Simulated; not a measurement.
**Ba2SrN2: what the settings do to the optical spectrum**

Aim: to see which settings the spectrum of Ba2SrN2 depends on, and what each costs.

Program: an electronic-structure code. Level of theory: DFT, PBE, plane-wave PAW, default files, scalar-relativistic, independent-particle optical response without local fields. Results are calculated unless marked as measured.

## 1. The structure

The cell holds 5 atoms: 2 Ba, 1 Sr and 2 N. Its edges and angles: a = 3.931 Å, b = 3.931 Å, c = 35.819 Å, α = 90.0°, β = 90.0°, γ = 120.0°. It derives from Ba2SrN2. One layer cut from layered Ba2SrN2. Vacuum lies along c. The height across the vacuum is the one that the program set for its solve, not the one typed.

Structure file:

```
Ba Sr N
1.0
     3.93057    0.00000    0.00000
    -1.96529    3.40398    0.00000
     0.00000    0.00000   35.81896
Ba Sr N
2 1 2
Direct
  0.00000 0.00000 0.22335
  0.33333 0.66667 0.39112
  0.66667 0.33333 0.30723
  0.00000 0.00000 0.35463
  0.33333 0.66667 0.25984
```

## 2. Relaxation

Spectra hang on bond lengths, so the cell is first brought to its minimum.

This step: DFT, PBE, plane-wave PAW, default files, scalar-relativistic, relaxation.

The input, input.yaml:

```yaml
crystal:
  lattice:
    - [3.93057361, 0.0, 0.0]
    - [-1.96528681, 3.4039766, 0.0]
    - [0.0, 0.0, 22.00948249]
  atoms:
    - { symbol: Ba, position: [0.0, 0.0, 0.3634797] }
    - { symbol: Ba, position: [0.33333333, 0.66666667, 0.6365203] }
    - { symbol: Sr, position: [0.66666667, 0.33333333, 0.5] }
    - { symbol: "N", position: [0.0, 0.0, 0.57712873] }
    - { symbol: "N", position: [0.33333333, 0.66666667, 0.42287127] }
  periodic: [true, true, false]
kpoints:
  mp_grid: { grid: [8, 8, 1] }
scf:
  occupations: { method: fermi_dirac, width: 0.05 }
hamiltonian:
  xc: pbe
  pseudopotentials: { kind: paw }
output:
  forces: true
  stress: true
relax:
  f_tol: 0.02
  max_steps: 50
  cell: {}
```

Command:

```console
$ dft run input.yaml --threads 4 --pin off --max-ram 8192MiB --backend cpu --events-out ev --progress --plain --runs-dir out
```

Numbers of over 12 decimals in the logs are rounded to 6 here.

The program printed:

```text
[...]
cell:  # Å, volume = 472.3311 Å³
    - [3.902127, 2.865859509288268e-9, 0]
    - [-1.951064, 3.379341, 0]
    - [0, 0, 35.818965]
  atoms:
    - { symbol: Ba, position: [1.902563827210964e-17, -3.537529006273603e-17, 0.224239] }
    - { symbol: Ba, position: [0.333333, 0.666667, 0.390226] }
    - { symbol: Sr, position: [0.666667, 0.333333, 0.307232] }
    - { symbol: N, position: [1.8740159148388876e-17, -3.5660769186456783e-17, 0.355030] }
    - { symbol: N, position: [0.333333, 0.666667, 0.259435] }
[key lines of the parts left out:]
SCF converged after 8 iterations
Free energy (F): -16213.463934 eV
Fermi energy:    -1.915535 eV
P = ½ c Tr σ = -0.0033 N/m
```

It took 9.3 s on 4 threads of AMD EPYC 9R45, shared host; peak memory 0.9 GiB.

With the open boundary the program solves in a cell lengthened to 35.8 Å along the normal; volumes below are of that cell.

Step by step:

| step | energy less that of the first step (eV) | largest force component (eV/Å) | volume (Å³) |
| --- | --- | --- | --- |
| 1 | 0.0000 | 0.3641 | 479.24 |
| 2 | 0.1992 | 1.2777 | 475.08 |
| 3 | -0.0235 | 0.0413 | 476.24 |
| 4 | -0.0246 | 0.0303 | 475.33 |
| 5 | -0.0261 | 0.0044 | 472.77 |
| 6* | -0.0248 | 0.0043 | 472.77 |
| 7 | -0.0249 | 0.0000 | 472.33 |
| 8* | -0.0248 | 0.0000 | 472.33 |

Relaxation steps marked * repeat the geometry before them on a plane-wave basis chosen anew for their cell, so energy and pressure can jump there. Relaxation step 2 was tried and not accepted.

The run keeps the 12 symmetry operations that it works with, so distortions that break them were not tested.

| cell as run | before | after | change |
| --- | --- | --- | --- |
| a (Å) | 3.931 | 3.902 | -0.7 % |
| b (Å) | 3.931 | 3.902 | -0.7 % |

The atoms that moved most (Å, along periodic axes as changes of fractional coordinates times the final cell, across vacuum about the mean position):

| atom | dx | dy | dz | length |
| --- | --- | --- | --- | --- |
| Ba1 | 0.000 | 0.000 | 0.032 | 0.032 |
| Ba2 | 0.000 | 0.000 | -0.032 | 0.032 |
| N5 | 0.000 | 0.000 | -0.014 | 0.014 |
| N4 | 0.000 | 0.000 | 0.014 | 0.014 |

Final coordinates:

```xyz
5
Lattice="3.9021 0.0000 0.0000 -1.9511 3.3793 0.0000 0.0000 0.0000 35.8190" Properties=species:S:1:pos:R:3
Ba    0.0000    0.0000    8.0320
Ba    0.0000    2.2529   13.9775
Sr    1.9511    1.1264   11.0047
N     0.0000    0.0000   12.7168
N     0.0000    2.2529    9.2927
```

The relaxation ends with a largest force component of 3.4e-5 eV/Å.

## 3. Spectrum

With the density converged, the vertical transitions are summed over the zone.

This step: DFT, PBE, plane-wave PAW, default files, scalar-relativistic, independent-particle optical response without local fields.

The input, input.yaml:

```yaml
crystal:
  lattice:
    - [3.9021273572, 2.9e-09, 0.0]
    - [-1.9510636811, 3.3793414187, 0.0]
    - [0.0, 0.0, 20.95]
  atoms:
    - { symbol: Ba, position: [0.0, 0.0, 0.3581032631] }
    - { symbol: Ba, position: [0.3333333333, 0.6666666667, 0.6418967369] }
    - { symbol: Sr, position: [0.6666666667, 0.3333333333, 0.5] }
    - { symbol: "N", position: [0.0, 0.0, 0.581721346] }
    - { symbol: "N", position: [0.3333333333, 0.6666666667, 0.418278654] }
kpoints:
  mp_grid: { grid: [10, 10, 1] }
scf:
  occupations: { method: fermi_dirac, width: 0.1 }
hamiltonian:
  xc: pbe
  pseudopotentials: { kind: paw }
output:
  optics:
    e_range: [0, 20]
    de: 0.05
    sigma: 0.1
    drude_damping: 0.05
    nscf_kmesh: { grid: [15, 15, 1] }
    bands: { spectra_wanted_up_to: 20 }
```

The program printed:

```text
[...]
Crystal: 5 atoms, lattice volume = 276.260 Å³
Basis set: ecut = 420 eV, 5447 PW (Γ)
Bands: 25, of which v1, the nominal top of the filled ones, is band 20 counted from 1 (19 counted from 0)
[...]
k-points: 14 of 100
[...]
SCF 1 converged in 13 iterations: F = -16213.482794 eV  dr2 = 7.53e-13
[...]
SCF converged after 13 iterations
Free energy (F): -16213.482794 eV
[...]
Fermi energy:    2.873954 eV
[...]
(head of the table of spectra)
# eps_inf(xx yy zz) = 7.563266 7.563266 5.113235
# eps_inf_bands = all
# eps_inf_summed_bands(xx yy zz) = 7.551903 7.551903 5.101629
# eps_inf_completed(xx yy zz) = 7.563266 7.563266 5.113235
# k_sum = mesh_cells
# eps2_relative_error = 0.0003
# eps_inf_relative_error = 0.0038
# smearing_carriers = left_out (output.optics.smearing_carriers)
# f_sum_n_eff(xx yy zz) = 35.066467 35.066467 35.102190 of n_electrons = 40.000000
# f_sum_n_eff_momentum_only(xx yy zz) = 34.255645 34.255645 34.109652
# n_bands = 133
# n_bands_set_by = photon_energy
# valid_up_to_ev = 26.333734
# evaluated_top_ev = 61.750000
# all_electron_strengths = true
# band_completion = completed
# lanczos_steps = 6
# wanted_up_to_ev = 20.000000
# change_inside_cells = 0.0002 (estimated)
```

Elapsed: 67 s, on 4 threads; peak memory 2.5 GiB; 4.2 min of CPU time.

Numbers from this step:

```
static polarisability along x                         : 10.94 Å
onset (0.5 % absorbance, or the direct gap if higher) : 0.4547 eV
strongest absorbance peak                             : 3.208 eV
peak absorbance                                       : 21.80 %
least direct gap on the mesh                          : 0.4547 eV
bands summed                                          : 133
spectra valid up to                                   : 26.33 eV
program's estimate of the k-sum error in Im epsilon   : 0.03 %
electrons in the f-sum                                : 35.07
```

The absorbance of the free sheet, E ∥ x or y has structure finer than the step of the table below, so its rows give means over 1 eV, whole bins alone (the curve runs from 0 to 20 eV). Peaks (eV: height): 3.2: 21.8, 5.5: 11.2, 7.2: 10.8, 8.8: 10.9, 14.7: 15.9, 18.0: 14.0, 18.8: 14.1.

The absorbance of the free sheet, E ∥ x or y by photon energy; means over each step:

| photon energy (eV) | absorbance of the free sheet, E ∥ x or y (%) |
| --- | --- |
| 1 | 3.50 |
| 2 | 6.38 |
| 3 | 15.3 |
| 4 | 9.19 |
| 5 | 8.63 |
| 6 | 9.06 |
| 7 | 9.18 |
| 8 | 8.65 |
| 9 | 9.51 |
| 10 | 4.63 |
| 11 | 4.11 |
| 12 | 5.58 |
| 13 | 5.80 |
| 14 | 10.3 |
| 15 | 12.2 |
| 16 | 11.3 |
| 17 | 11.0 |
| 18 | 11.7 |
| 19 | 13.0 |

## 4. Sum at the mesh points, 14×14×1

How good is the plain sum over mesh points?

Edit input.yaml of step 3 so:

```diff
@@ -24,3 +24,4 @@
     drude_damping: 0.05
-    nscf_kmesh: { grid: [15, 15, 1] }
+    nscf_kmesh: { grid: [14, 14, 1] }
+    kdotp_interpolation: "off"
     bands: { spectra_wanted_up_to: 20 }
```

The program printed:

```text
[...]
Crystal: 5 atoms, lattice volume = 276.260 Å³
Basis set: ecut = 420 eV, 5447 PW (Γ)
Bands: 25, of which v1, the nominal top of the filled ones, is band 20 counted from 1 (19 counted from 0)
[...]
k-points: 14 of 100
[...]
SCF 1 converged in 13 iterations: F = -16213.482794 eV  dr2 = 7.53e-13
[...]
SCF converged after 13 iterations
Free energy (F): -16213.482794 eV
[...]
Fermi energy:    2.873954 eV
[...]
(head of the table of spectra)
# n_periodic_directions = 3
# eps1_interband_at_0(xx yy zz xy xz yz) = 16.432073 16.432073 8.195886 -0.000000 0.000000 0.000000
# eps1_interband_at_0_completed(xx yy zz) = 16.442686 16.442686 8.206688
# k_sum = mesh_points (output.optics.kdotp_interpolation: off)
# f_sum_interband_n_eff(xx yy zz) = 35.112066 35.112066 35.263582
# f_sum_interband_n_eff_momentum_only(xx yy zz) = 34.266422 34.266422 34.263602
# fermi_ev = 2.873291
# fermi_mp_grid = 14 14 1
# fermi_mp_shift = 0 0 0
# occupation_method = fermi_dirac
# smearing_width_ev = 1e-1
# intraband_participation_number = 25.493594 of 196 mesh points
# intraband_mesh_spread = 0.811899
# f_sum_n_eff(xx yy zz) = 35.225562 35.225562 35.263909 of n_electrons = 40.000000
# n_bands = 137
# n_bands_set_by = photon_energy
# valid_up_to_ev = 26.740458
# evaluated_top_ev = 62.200000
# all_electron_strengths = true
# band_completion = completed
```

Wall time 8.3 s (4 threads); peak memory 1.1 GiB; 30 s of CPU time.

## 5. Line width, 0.3 eV

Only the lines' width or shape changes, not the transitions.

Edit input.yaml of step 4 so:

```diff
@@ -22,6 +22,5 @@
     de: 0.05
-    sigma: 0.1
+    sigma: 0.3
     drude_damping: 0.05
-    nscf_kmesh: { grid: [14, 14, 1] }
-    kdotp_interpolation: "off"
+    nscf_kmesh: { grid: [15, 15, 1] }
     bands: { spectra_wanted_up_to: 20 }
```

The program printed:

```text
[...]
Crystal: 5 atoms, lattice volume = 276.260 Å³
Basis set: ecut = 420 eV, 5447 PW (Γ)
Bands: 25, of which v1, the nominal top of the filled ones, is band 20 counted from 1 (19 counted from 0)
[...]
k-points: 14 of 100
[...]
SCF 1 converged in 13 iterations: F = -16213.482794 eV  dr2 = 7.53e-13
[...]
SCF converged after 13 iterations
Free energy (F): -16213.482794 eV
[...]
Fermi energy:    2.873954 eV
[...]
(head of the table of spectra)
# eps_inf(xx yy zz) = 7.907479 7.907479 5.172503
# eps_inf_bands = all
# eps_inf_summed_bands(xx yy zz) = 7.897960 7.897960 5.162997
# eps_inf_completed(xx yy zz) = 7.907479 7.907479 5.172503
# k_sum = mesh_cells
# eps2_relative_error = 0.0004
# eps_inf_relative_error = 0.0038
# smearing_carriers = left_out (output.optics.smearing_carriers)
# f_sum_n_eff(xx yy zz) = 35.468707 35.468707 35.551398 of n_electrons = 40.000000
# f_sum_n_eff_momentum_only(xx yy zz) = 34.571945 34.571945 34.475129
# n_bands = 145
# n_bands_set_by = photon_energy
# valid_up_to_ev = 27.728243
# evaluated_top_ev = 65.450000
# all_electron_strengths = true
# band_completion = completed
# lanczos_steps = 5
# wanted_up_to_ev = 20.000000
# change_inside_cells = 0.0001 (estimated)
```

Elapsed: 54 s, on 4 threads; peak memory 2.5 GiB.

This step gave:

- static polarisability along x: 11.52 Å
- strongest absorbance peak: 3.286 eV
- peak absorbance: 18.86 %
- bands summed: 145
- spectra valid up to: 27.73 eV
- program's estimate of the k-sum error in Im epsilon: 0.04 %
- electrons in the f-sum: 35.47

The absorbance of the free sheet has structure finer than the step of the table below, so its rows give means over 0.5 eV, whole bins alone (the curve runs from 0 to 20 eV). Peaks (eV: height): base run 3.20: 21.8, 5.50: 11.2, 7.20: 10.8, 8.85: 10.9, 14.70: 15.9, 18.00: 14.0, 18.80: 14.1; line width, 0.3 eV 3.30: 18.9, 5.50: 10.6, 7.25: 10.3, 12.45: 7.35, 14.55: 14.5, 18.85: 13.4.

The runs together. Table of absorbance of the free sheet by photon energy; means over each step:

| photon energy (eV) | base run (%) | line width, 0.3 eV (%) |
| --- | --- | --- |
| 0.5 | 1.36 | 1.26 |
| 1.0 | 3.78 | 3.63 |
| 1.5 | 4.52 | 4.75 |
| 2.0 | 6.78 | 6.60 |
| 2.5 | 8.40 | 8.79 |
| 3.0 | 15.8 | 15.5 |
| 3.5 | 17.0 | 16.6 |
| 4.0 | 8.38 | 9.09 |
| 4.5 | 5.78 | 6.40 |
| 5.0 | 9.00 | 8.77 |
| 5.5 | 10.7 | 10.5 |
| 6.0 | 9.12 | 9.13 |
| 6.5 | 7.08 | 7.51 |
| 7.0 | 9.68 | 9.39 |
| 7.5 | 9.78 | 9.77 |
| 8.0 | 8.70 | 8.73 |
| 8.5 | 8.68 | 8.95 |
| 9.0 | 10.4 | 9.87 |
| 9.5 | 6.35 | 6.56 |
| 10.0 | 3.99 | 4.38 |
| 10.5 | 5.81 | 5.29 |
| 11.0 | 3.42 | 3.81 |
| 11.5 | 4.06 | 4.05 |
| 12.0 | 5.28 | 5.41 |
| 12.5 | 7.44 | 7.13 |
| 13.0 | 5.27 | 5.58 |
| 13.5 | 5.59 | 5.88 |
| 14.0 | 10.6 | 10.5 |
| 14.5 | 14.8 | 14.1 |
| 15.0 | 11.7 | 12.0 |
| 15.5 | 10.6 | 10.8 |
| 16.0 | 11.2 | 11.3 |
| 16.5 | 11.6 | 11.4 |
| 17.0 | 11.0 | 11.0 |
| 17.5 | 10.1 | 10.5 |
| 18.0 | 12.7 | 12.2 |
| 18.5 | 12.2 | 12.5 |
| 19.0 | 13.3 | 13.1 |
| 19.5 | 11.6 | 11.7 |

The static polarisability goes from 10.9 to 11.5 Å, the least direct gap stays at 0.455 eV, the onset stays at 0.455 eV and the strongest peak goes from 3.21 to 3.29 eV, at about the same cost.

## 6. A changed input

In this try the input is made faulty on purpose, to show what that does.

Edit input.yaml of step 5 so:

```diff
@@ -15,2 +15,3 @@
   occupations: { method: fermi_dirac, width: 0.1 }
+  max_iter: 60
 hamiltonian:
@@ -21,4 +22,4 @@
     e_range: [0, 20]
-    de: 0.05
-    sigma: 0.3
+    de: 1.0
+    sigma: 0.05
     drude_damping: 0.05
```

The program printed:

```text
[...]
Crystal: 5 atoms, lattice volume = 276.260 Å³
Basis set: ecut = 420 eV, 5447 PW (Γ)
Bands: 25, of which v1, the nominal top of the filled ones, is band 20 counted from 1 (19 counted from 0)
Symmetry: 12 space group operations
[...]
k-points: 14 of 100
[...]
SCF iter   1: F=—  HF=-16213.482942 eV  |F-HF|=—  |Δ(HF+E_count)|=         —  Δρ=2.80e-3  dr2=5.51e-2  ethr=1.77e-3  ⟨swp⟩=11.3  Hψ=2251  notcnv=0
[...]
SCF iter  13: F=-16213.482794 eV  HF=-16213.482794 eV  |F-HF|=1.46e-11  |Δ(HF+E_count)|=    0.00e0  Δρ=6.56e-9  dr2=7.53e-13  ethr=1.00e-12  ⟨swp⟩=1.5  Hψ=776  notcnv=0
SCF 1 converged in 13 iterations: F = -16213.482794 eV  dr2 = 7.53e-13
[...]
NSCF: frozen V_eff on 27 k-points
[...]
output.optics: what the bands over the 131 summed would add to eps1, eps2 and the energy-loss function is held between a lower and an upper bound (6 Lanczos steps). eps1, eps2 and their loss function (loss_summed_bands) are given on every row as the summed bands alone make them. Along an axis, on a row where the two bounds hold the loss function to about 1 % of the greater of itself and 0.5 % of |1/eps|, its cell (loss_completed) is given, with the completed eps1 and eps2 that it is formed of (a cell that is left empty reads nan in the table and null in the record). The two bounds hold it so along every axis on all 21 rows up to 20.000 eV. [rest of the remark cut]
SCF converged after 13 iterations
Free energy (F): -16213.482794 eV
[...]
Internal energy: -16213.424984 eV  (E = F + TS)
E sigma→0 (E₀):  -16213.453889 eV
Entropy (-TS):   -0.057811 eV (-11.562 meV/atom)
Fermi energy:    2.873954 eV
[...]
--- Band table (eV; the first three rows and the last of 14) ---
  k-point 0: bands = [... 16 lower, 1.9257, 1.9257, 2.2677, 2.2677, 2.7224, 2.8928, 4.4445, 5.2479, ... 1 higher]
  k-point 1: bands = [... 16 lower, 1.9823, 1.9842, 2.1579, 2.3095, 2.9843, 3.0310, 4.6234, 5.3550, ... 1 higher]
  k-point 2: bands = [... 16 lower, 1.8478, 2.1161, 2.3174, 2.4042, 3.3709, 3.4138, 5.0380, 5.5412, ... 1 higher]
  k-point 13: bands = [... 16 lower, 2.3786, 2.4182, 2.4890, 2.4913, 5.1346, 5.1510, 5.3021, 5.4499, ... 1 higher]
```

It took 67 s on 4 threads; peak memory 2.6 GiB.

The run finished. A setting was moved off its sound value on purpose, so it serves as a test and not as the result.

The fault put into the input: rows far coarser than the lines (output.optics.de = 1.0 and output.optics.sigma = 0.05).

The base run's input doesn't have this fault.

## 7. Coarser mesh, 9×9×1

The spectrum is a sum over the zone, so the mesh is the first thing to converge.

Edit input.yaml of step 6 so:

```diff
@@ -15,3 +15,2 @@
   occupations: { method: fermi_dirac, width: 0.1 }
-  max_iter: 60
 hamiltonian:
@@ -22,6 +21,6 @@
     e_range: [0, 20]
-    de: 1.0
-    sigma: 0.05
+    de: 0.05
+    sigma: 0.1
     drude_damping: 0.05
-    nscf_kmesh: { grid: [15, 15, 1] }
+    nscf_kmesh: { grid: [9, 9, 1] }
     bands: { spectra_wanted_up_to: 20 }
```

The program printed:

```text
[...]
Crystal: 5 atoms, lattice volume = 276.260 Å³
Basis set: ecut = 420 eV, 5447 PW (Γ)
Bands: 25, of which v1, the nominal top of the filled ones, is band 20 counted from 1 (19 counted from 0)
[...]
k-points: 14 of 100
[...]
SCF 1 converged in 13 iterations: F = -16213.482794 eV  dr2 = 7.53e-13
[...]
SCF converged after 13 iterations
Free energy (F): -16213.482794 eV
[...]
Fermi energy:    2.873954 eV
[...]
(head of the table of spectra)
# eps_inf(xx yy zz) = 7.563477 7.563477 5.113361
# eps_inf_bands = all
# eps_inf_summed_bands(xx yy zz) = 7.551699 7.551699 5.101324
# eps_inf_completed(xx yy zz) = 7.563477 7.563477 5.113361
# k_sum = mesh_cells
# eps2_relative_error = 0.0005
# eps_inf_relative_error = 0.0038
# smearing_carriers = left_out (output.optics.smearing_carriers)
# f_sum_n_eff(xx yy zz) = 34.994723 34.994723 35.022245 of n_electrons = 40.000000
# f_sum_n_eff_momentum_only(xx yy zz) = 34.195269 34.195269 34.042541
# n_bands = 131
# n_bands_set_by = photon_energy
# valid_up_to_ev = 25.960462
# evaluated_top_ev = 61.400000
# all_electron_strengths = true
# band_completion = completed
# lanczos_steps = 6
# wanted_up_to_ev = 20.000000
# change_inside_cells = 0.0003 (estimated)
```

Run time: 46 s. Hardware: 4 threads; peak memory 1.7 GiB.

Read-outs, printed or worked out from the files:

| Property | Result |
| --- | --- |
| static polarisability along x | 10.94 Å |
| strongest absorbance peak | 3.208 eV |
| peak absorbance | 21.80 % |
| bands summed | 131 |
| spectra valid up to | 25.96 eV |
| program's estimate of the k-sum error in Im epsilon | 0.05 % |
| electrons in the f-sum | 34.99 |

[end of part 1 of 2]

[Logs are printed without paths, hosts, clocks, repeated set-up lines and the standing remarks that a program may print on its own settings, such as how far it seeks lower states.]

[Hosts, paths, dates, database ids (printed as entryN), source tags and the programs' standing remarks are cut or masked in the printed files.]
